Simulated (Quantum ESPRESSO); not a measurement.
# NaFeO2: which magnetic order is lowest, part 2 of 2

A self-consistent run ends on one state, which hangs on the start. Several orders of NaFeO2 are started in Quantum ESPRESSO and their energies compared.

Quantum ESPRESSO 7.5; LDA with U = 4.5 eV on Fe d (ortho-atomic projectors); plane waves with GBRV 1.5 LDA potentials, no spin-orbit coupling.

So far, absolute magnetization (μB): step 2 (start 1: ferro +) 5.00.

## 3. Start 2: antiferro q=(1/2,1/2,1/2) +−

The cell is doubled to 8 atoms to hold this order. The wavevector q is in fractions of the reciprocal vectors of the crystal's primitive cell, as the cells of these inputs are built from it; moments change sign between cells as cos(2π q·R).

Contents of pw.in:

```
&CONTROL
  calculation = 'scf'
  prefix = 'pwscf'
  outdir = './tmp'
  pseudo_dir = './pseudo'
  disk_io = 'nowf'
/
&SYSTEM
  ibrav = 0
  nat = 8
  ntyp = 4
  ecutwfc = 40
  ecutrho = 280
  nbnd = 49
  occupations = 'smearing'
  smearing = 'fd'
  degauss = 0.00367493
  nspin = 2
  starting_magnetization(1) = 0
  starting_magnetization(2) = 0.25
  starting_magnetization(3) = -0.25
  starting_magnetization(4) = 0
/
&ELECTRONS
  conv_thr = 1.6d-08
  electron_maxstep = 150
  mixing_beta = 0.3
/
ATOMIC_SPECIES
Na     22.9898 na_lda_v1.5.uspp.F.UPF
Fe1    55.8450 fe_lda_v1.5.uspp.F.UPF
Fe2    55.8450 fe_lda_v1.5.uspp.F.UPF
O      15.9990 o_lda_v1.2.uspp.F.UPF
CELL_PARAMETERS angstrom
   3.0180059892    1.7424465702   10.6741094340
   0.0000000000    1.7424465702   10.6741094340
   1.5090029946   -0.8712232851   10.6741094340
ATOMIC_POSITIONS crystal
Na      0.0000000000    0.0000000000    0.0000000000
Na      0.5000000000    0.0000000000    0.0000000000
Fe1     0.7500000000    0.5000000000    0.5000000000
Fe2     0.2500000000    0.5000000000    0.5000000000
O       0.6174305800    0.7651388400    0.7651388400
O       0.1174305800    0.7651388400    0.7651388400
O       0.8825694200    0.2348611600    0.2348611600
O       0.3825694200    0.2348611600    0.2348611600
K_POINTS automatic
4 8 8 0 0 0
HUBBARD {ortho-atomic}
U Fe1-3d 4.5000
U Fe2-3d 4.5000
```

The run is started by

```bash
OMP_NUM_THREADS=1 mpirun -n 4 pw.x -nk 4 -in pw.in > pw.out
```

The log of the run:

```text
[banner, memory and clock lines left out]
Program PWSCF v.7.5 starts

     Message from routine setup:
     using ibrav=0 with symmetry is DISCOURAGED, use correct ibrav instead

     bravais-lattice index     =            0
     lattice parameter (alat)  =      21.2189  a.u.
     unit-cell volume          =     568.1972 (a.u.)^3
     number of atoms/cell      =            8
     number of atomic types    =            4
     number of electrons       =        74.00
     number of Kohn-Sham states=           49
     kinetic-energy cutoff     =      40.0000  Ry
     charge density cutoff     =     280.0000  Ry
     scf convergence threshold =      1.6E-08
     mixing beta               =       0.3000
     number of iterations used =            8  plain     mixing
     Exchange-correlation= SLA  PZ   NOGX NOGC
                           (   1   1   0   0   0   0   0)
     Hubbard projectors: ortho-atomic
     Hubbard parameters of DFT+U (Dudarev formulation) in eV:
     U(Fe1-3d) =  4.5000
     U(Fe2-3d) =  4.5000

     Internal variables: lda_plus_u =T, lda_plus_u_kind = 0

     Internal variables: orbital_resolved =F, hub_pot_fix =F, apply_U = F

     celldm(1)=  21.218948  celldm(2)=   0.000000  celldm(3)=   0.000000
     celldm(4)=   0.000000  celldm(5)=   0.000000  celldm(6)=   0.000000

     crystal axes: (cart. coord. in units of alat)
               a(1) = (   0.268779   0.155180   0.950619 )
               a(2) = (   0.000000   0.155180   0.950619 )
               a(3) = (   0.134389  -0.077590   0.950619 )

     reciprocal axes: (cart. coord. in units 2 pi/alat)
               b(1) = (  3.720531  2.148049 -0.350649 )
               b(2) = ( -3.720531  2.148049  0.701297 )
               b(3) = (  0.000000 -4.296099  0.701297 )

     PseudoPot. # 1 for Na read from file:
     na_lda_v1.5.uspp.F.UPF
     Pseudo is Ultrasoft, Zval =  9.0

     PseudoPot. # 2 for Fe read from file:
     fe_lda_v1.5.uspp.F.UPF
     Pseudo is Ultrasoft + core correction, Zval = 16.0

     PseudoPot. # 3 for Fe read from file:
     fe_lda_v1.5.uspp.F.UPF
     Pseudo is Ultrasoft + core correction, Zval = 16.0

     PseudoPot. # 4 for O  read from file:
     o_lda_v1.2.uspp.F.UPF
     Pseudo is Ultrasoft + core correction, Zval =  6.0

     atomic species   valence    mass     pseudopotential
     Na                9.00    22.98980     Na( 1.00)
     Fe1              16.00    55.84500     Fe( 1.00)
     Fe2              16.00    55.84500     Fe( 1.00)
     O                 6.00    15.99900     O ( 1.00)

     Starting magnetic structure
     atomic species   magnetization
     Na              0.000
     Fe1             0.250
     Fe2            -0.250
     O               0.000

     12 Sym. Ops., with inversion, found ( 6 have fractional translation)

   Cartesian axes

     site n.     atom                  positions (alat units)
         1        Na     tau(   1) = (   0.0000000   0.0000000   0.0000000  )
         2        Na     tau(   2) = (   0.1343894   0.0775898   0.4753097  )
         3        Fe1    tau(   3) = (   0.2687789   0.1551796   1.6635839  )
         4        Fe2    tau(   4) = (   0.1343894   0.0775898   1.1882742  )
         5        O      tau(   5) = (   0.2687789   0.1551796   2.0416531  )
         6        O      tau(   6) = (   0.1343894   0.0775898   1.5663434  )
         7        O      tau(   7) = (   0.2687789   0.1551796   1.2855148  )
         8        O      tau(   8) = (   0.1343894   0.0775898   0.8102051  )

     number of k points=    35  Fermi-Dirac smearing, width (Ry)=  0.0037
                       cart. coord. in units 2pi/alat
        k(    1) = (   0.0000000   0.0000000   0.0000000), wk =   0.0039062
        k(    2) = (   0.0000000  -0.5370123   0.0876621), wk =   0.0234375
        k(    3) = (   0.0000000  -1.0740247   0.1753243), wk =   0.0234375
        k(    4) = (   0.0000000  -1.6110370   0.2629864), wk =   0.0234375
        k(    5) = (   0.0000000   2.1480494  -0.3506486), wk =   0.0117188
        [... 30 further k-points ...]

     Dense  grid:    44957 G-vectors     FFT dimensions: ( 120, 120, 120)

     Smooth grid:    19467 G-vectors     FFT dimensions: (  90,  90,  90)

     Check: negative core charge=   -0.000029
     Generating pointlists ...
     new r_m :   0.0863 (alat units)  1.8318 (a.u.) for type    1
     new r_m :   0.0755 (alat units)  1.6029 (a.u.) for type    2
     new r_m :   0.0755 (alat units)  1.6029 (a.u.) for type    3
     new r_m :   0.0755 (alat units)  1.6029 (a.u.) for type    4

     Initial potential from superposition of free atoms

     starting charge      71.9889, renormalised to      74.0000

     STARTING HUBBARD OCCUPATIONS:

     =================== HUBBARD OCCUPATIONS ===================
     ------------------------ ATOM    3 ------------------------
     Tr[ns(  3)] (up, down, total) =   5.00000  0.00000  5.00000
     Atomic magnetic moment for atom   3 =   5.00000
     [... lines left out ...]
     ------------------------ ATOM    4 ------------------------
     Tr[ns(  4)] (up, down, total) =   0.00000  5.00000  5.00000
     Atomic magnetic moment for atom   4 =  -5.00000
     [... lines left out ...]
     Number of occupied Hubbard levels =   10.0000

     Atomic wfc used for Hubbard projectors are orthogonalized

     Starting wfcs are   52 randomized atomic wfcs

     Self-consistent Calculation

     iteration #  1     ecut=    40.00 Ry     beta= 0.30
     Davidson diagonalization with overlap
     ethr =  1.00E-02,  avg # of iterations =  3.6

     =================== HUBBARD OCCUPATIONS ===================
     ------------------------ ATOM    3 ------------------------
     Tr[ns(  3)] (up, down, total) =   4.96687  0.35177  5.31864
     Atomic magnetic moment for atom   3 =   4.61510
     [... lines left out ...]
     ------------------------ ATOM    4 ------------------------
     Tr[ns(  4)] (up, down, total) =   0.35176  4.96687  5.31863
     Atomic magnetic moment for atom   4 =  -4.61510
     [... lines left out ...]
     Number of occupied Hubbard levels =   10.6373

     total energy              =    -819.69402565 Ry
     estimated scf accuracy    <       1.84987679 Ry

     total magnetization       =    -0.00 Bohr mag/cell
     absolute magnetization    =     9.99 Bohr mag/cell

     iteration #  2     ecut=    40.00 Ry     beta= 0.30
     Davidson diagonalization with overlap
     ethr =  2.50E-03,  avg # of iterations =  2.0

     total energy              =    -819.96736620 Ry
     estimated scf accuracy    <       0.36666703 Ry

     total magnetization       =    -0.00 Bohr mag/cell
     absolute magnetization    =     9.95 Bohr mag/cell

     [... further iterations left out ...]

     iteration # 11     ecut=    40.00 Ry     beta= 0.30
     Davidson diagonalization with overlap
     ethr =  4.48E-10,  avg # of iterations =  2.0

     total energy              =    -820.01095011 Ry
     estimated scf accuracy    <       0.00000004 Ry

     total magnetization       =     0.00 Bohr mag/cell
     absolute magnetization    =     9.98 Bohr mag/cell

     iteration # 12     ecut=    40.00 Ry     beta= 0.30
     Davidson diagonalization with overlap
     ethr =  5.81E-11,  avg # of iterations =  2.2

     Magnetic moment per site  (integrated on atomic sphere of radius R)
     atom   1 (R=0.086)  charge=  8.0049  magn=  0.0000
     atom   2 (R=0.086)  charge=  8.0049  magn=  0.0000
     atom   3 (R=0.076)  charge= 13.1259  magn=  3.9775
     atom   4 (R=0.076)  charge= 13.1259  magn= -3.9775
     atom   5 (R=0.076)  charge=  5.5985  magn= -0.3170
     atom   6 (R=0.076)  charge=  5.5985  magn=  0.3170
     atom   7 (R=0.076)  charge=  5.5985  magn= -0.3170
     atom   8 (R=0.076)  charge=  5.5985  magn=  0.3170

     End of self-consistent calculation

     =================== HUBBARD OCCUPATIONS ===================
     ------------------------ ATOM    3 ------------------------
     Tr[ns(  3)] (up, down, total) =   4.98373  0.74360  5.72732
     Atomic magnetic moment for atom   3 =   4.24013
     [... lines left out ...]
     ------------------------ ATOM    4 ------------------------
     Tr[ns(  4)] (up, down, total) =   0.74359  4.98373  5.72732
     Atomic magnetic moment for atom   4 =  -4.24014
     [... lines left out ...]
     Number of occupied Hubbard levels =   11.4546

     [... lines left out ...]
     the Fermi energy is     9.1366 ev

!    total energy              =    -820.01095013 Ry
     estimated scf accuracy    <          3.1E-09 Ry
     smearing contrib. (-TS)   =      -0.00000000 Ry
     internal energy E=F+TS    =    -820.01095013 Ry

     The total energy is F=E-TS. E is the sum of the following terms:
     one-electron contribution =    -484.89076021 Ry
     hartree contribution      =     274.41422033 Ry
     xc contribution           =    -114.57405318 Ry
     ewald contribution        =    -495.16014260 Ry
     Hubbard energy            =       0.19978553 Ry

     total magnetization       =    -0.00 Bohr mag/cell
     absolute magnetization    =     9.98 Bohr mag/cell

     convergence has been achieved in  12 iterations
```

It took 6.5 min on 4 MPI ranks of Arm Neoverse V2, shared host; peak memory 1.2 GiB.

Spin moment in the atom's sphere by atom:

| atom | spin moment in the atom's sphere (μB) |
| --- | --- |
| Na1 | 0.00 |
| Na2 | 0.00 |
| Fe3 | 3.98 |
| Fe4 | -3.98 |
| O5 | -0.32 |
| O6 | 0.32 |
| O7 | -0.32 |
| O8 | 0.32 |

Read from the output:

```
smearing term TS       : 5.38e-8 eV
magnetization          : 0 μB
absolute magnetization : 9.976 μB
final state            : antiferromagnetic
```

## 4. Run 3 (antiferro q=(0,1/2,1/2) +−)

The cell is doubled to 8 atoms to hold this order.

Contents of pw.in:

```
&CONTROL
  calculation = 'scf'
  prefix = 'pwscf'
  outdir = './tmp'
  pseudo_dir = './pseudo'
  disk_io = 'nowf'
/
&SYSTEM
  ibrav = 0
  nat = 8
  ntyp = 4
  ecutwfc = 40
  ecutrho = 280
  nbnd = 49
  occupations = 'smearing'
  smearing = 'fd'
  degauss = 0.00367493
  nspin = 2
  starting_magnetization(1) = 0
  starting_magnetization(2) = 0.25
  starting_magnetization(3) = -0.25
  starting_magnetization(4) = 0
/
&ELECTRONS
  conv_thr = 1.6d-08
  electron_maxstep = 150
  mixing_beta = 0.3
/
ATOMIC_SPECIES
Na     22.9898 na_lda_v1.5.uspp.F.UPF
Fe1    55.8450 fe_lda_v1.5.uspp.F.UPF
Fe2    55.8450 fe_lda_v1.5.uspp.F.UPF
O      15.9990 o_lda_v1.2.uspp.F.UPF
CELL_PARAMETERS angstrom
   1.5090029946    0.8712232851    5.3370547170
  -3.0180059892    1.7424465702   10.6741094340
  -1.5090029946   -0.8712232851   10.6741094340
ATOMIC_POSITIONS crystal
Na      0.0000000000    0.0000000000    0.0000000000
Na      0.0000000000    0.5000000000    0.0000000000
Fe1     0.5000000000    0.0000000000    0.5000000000
Fe2     0.5000000000    0.5000000000    0.5000000000
O       0.7651388400    0.0000000000    0.7651388400
O       0.7651388400    0.5000000000    0.7651388400
O       0.2348611600    0.0000000000    0.2348611600
O       0.2348611600    0.5000000000    0.2348611600
K_POINTS automatic
8 4 8 0 0 0
HUBBARD {ortho-atomic}
U Fe1-3d 4.5000
U Fe2-3d 4.5000
```

The log of the run:

```text
     [... lines left out ...]
Program PWSCF v.7.5 starts
     [... lines left out ...]
     number of atoms/cell      =            8
     [... lines left out ...]
     number of electrons       =        74.00
     number of Kohn-Sham states=           49
     kinetic-energy cutoff     =      40.0000  Ry
     charge density cutoff     =     280.0000  Ry
     scf convergence threshold =      1.6E-08
     [... lines left out ...]
      4 Sym. Ops., with inversion, found
     [... lines left out ...]
     number of k points=    86  Fermi-Dirac smearing, width (Ry)=  0.0037
     [... lines left out ...]
     iteration # 13     ecut=    40.00 Ry     beta= 0.30
     [... lines left out ...]
     Magnetic moment per site  (integrated on atomic sphere of radius R)
     atom   1 (R=0.173)  charge=  8.0047  magn=  0.0075
     atom   2 (R=0.173)  charge=  8.0047  magn= -0.0075
     atom   3 (R=0.151)  charge= 13.1258  magn=  3.9605
     atom   4 (R=0.151)  charge= 13.1258  magn= -3.9605
     atom   5 (R=0.151)  charge=  5.5974  magn= -0.1025
     atom   6 (R=0.151)  charge=  5.5974  magn=  0.1025
     atom   7 (R=0.151)  charge=  5.5974  magn= -0.1025
     atom   8 (R=0.151)  charge=  5.5974  magn=  0.1025
     [... lines left out ...]
     Tr[ns(  3)] (up, down, total) =   4.97788  0.75084  5.72872
     [... lines left out ...]
     Tr[ns(  4)] (up, down, total) =   0.75084  4.97788  5.72872
     [... lines left out ...]
     the Fermi energy is     9.2061 ev
!    total energy              =    -820.01153963 Ry
     estimated scf accuracy    <          2.4E-09 Ry
     smearing contrib. (-TS)   =      -0.00000000 Ry
     [... lines left out ...]
     total magnetization       =    -0.00 Bohr mag/cell
     absolute magnetization    =     9.04 Bohr mag/cell
     convergence has been achieved in  13 iterations
```

Run time: 8.5 min. Hardware: 4 MPI ranks; peak memory 1.2 GiB; 34 min of CPU time.

Spin moment in the atom's sphere by atom:

| atom | spin moment in the atom's sphere (μB) |
| --- | --- |
| Na1 | 0.01 |
| Na2 | -0.01 |
| Fe3 | 3.96 |
| Fe4 | -3.96 |
| O5 | -0.10 |
| O6 | 0.10 |
| O7 | -0.10 |
| O8 | 0.10 |

Read from the output:

```
smearing term TS       : 7.19e-9 eV
magnetization          : 0 μB
absolute magnetization : 9.039 μB
final state            : antiferromagnetic
```

## 5. Ranking

An order is kept where moments of 0.15 μB or more survive with the typed signs; meshes match where a doubled cell samples the same k points as the first cell.

Orders:

| start | final state | typed order kept | energy over the lowest (meV a seeded atom) | largest site moment (μB) | net moment (μB a cell of the first run) | mesh matched | CPU time (s) |
| --- | --- | --- | --- | --- | --- | --- | --- |
| ferro + | ferromagnetic | yes | 5.925 | 3.978 | 5 | yes | 207.9 |
| antiferro q=(1/2,1/2,1/2) +- | antiferromagnetic | yes | 4.01 | 3.977 | 0 | yes | 1562 |
| antiferro q=(0,1/2,1/2) +- | antiferromagnetic | yes | 0 | 3.96 | 0 | yes | 2044 |

## 6. Couplings from the energies

E = −Σ J e·e over ordered pairs of unit vectors, so each pair counts twice. As many shells are taken as there are differences of energy, so the couplings are solved for and no residual tests the model; further shells are folded in, and shells whose pairs keep their relative signs in all orders cancel and are not probed. Couplings from the energies:

| pair | distance (Å) | neighbours an atom | J (meV) |
| --- | --- | --- | --- |
| Fe-Fe | 3.018 | 6 | -0.5811 |
| Fe-Fe | 5.614 | 6 | -0.1596 |

## 7. Occupations of the corrected shells in the lowest state

Occupations of the Hubbard shells:

| block | type | shell | spin | electrons | occupation numbers |
| --- | --- | --- | --- | --- | --- |
| 3 | Fe1 | 3d | up | 4.978 | 0.994 0.995 0.996 0.996 0.996 |
| 3 | Fe1 | 3d | down | 0.7508 | 0.070 0.082 0.082 0.251 0.266 |
| 4 | Fe2 | 3d | up | 0.7508 | 0.070 0.082 0.082 0.251 0.266 |
| 4 | Fe2 | 3d | down | 4.978 | 0.994 0.995 0.996 0.996 0.996 |

## 8. Outcome

| Quantity | Value |
| --- | --- |
| lowest state found | antiferromagnetic (from antiferro q=(0,1/2,1/2) +-) |
| largest site moment | 3.96 μB |
| next state with moments | antiferromagnetic, 4.01 meV a seeded atom higher |
| J of the weightiest shell (Fe-Fe, 3.02 Å; E = −Σ J e·e, ordered pairs) | -0.581 meV |

What this shows: The largest moment changes by 0.45 % between the kept orders, as for well localised moments. This is the lowest of 3 collinear or spinless starts, no proof of the ground state.

[Logs and program files are shortened in this print: banners, set-up blocks, solver, clock and traceback lines can be left out without a mark of their own.]

[Logs are printed without paths, hosts, clocks, repeated set-up lines and the standing remarks that a program may print on its own settings, such as how far it seeks lower states.]

[Hosts, paths, dates, database ids (printed as entryN), source tags and the programs' standing remarks are cut or masked in the printed files.]

[Where a cell is said to come from a database of computed structures, the database is the Materials Project.]
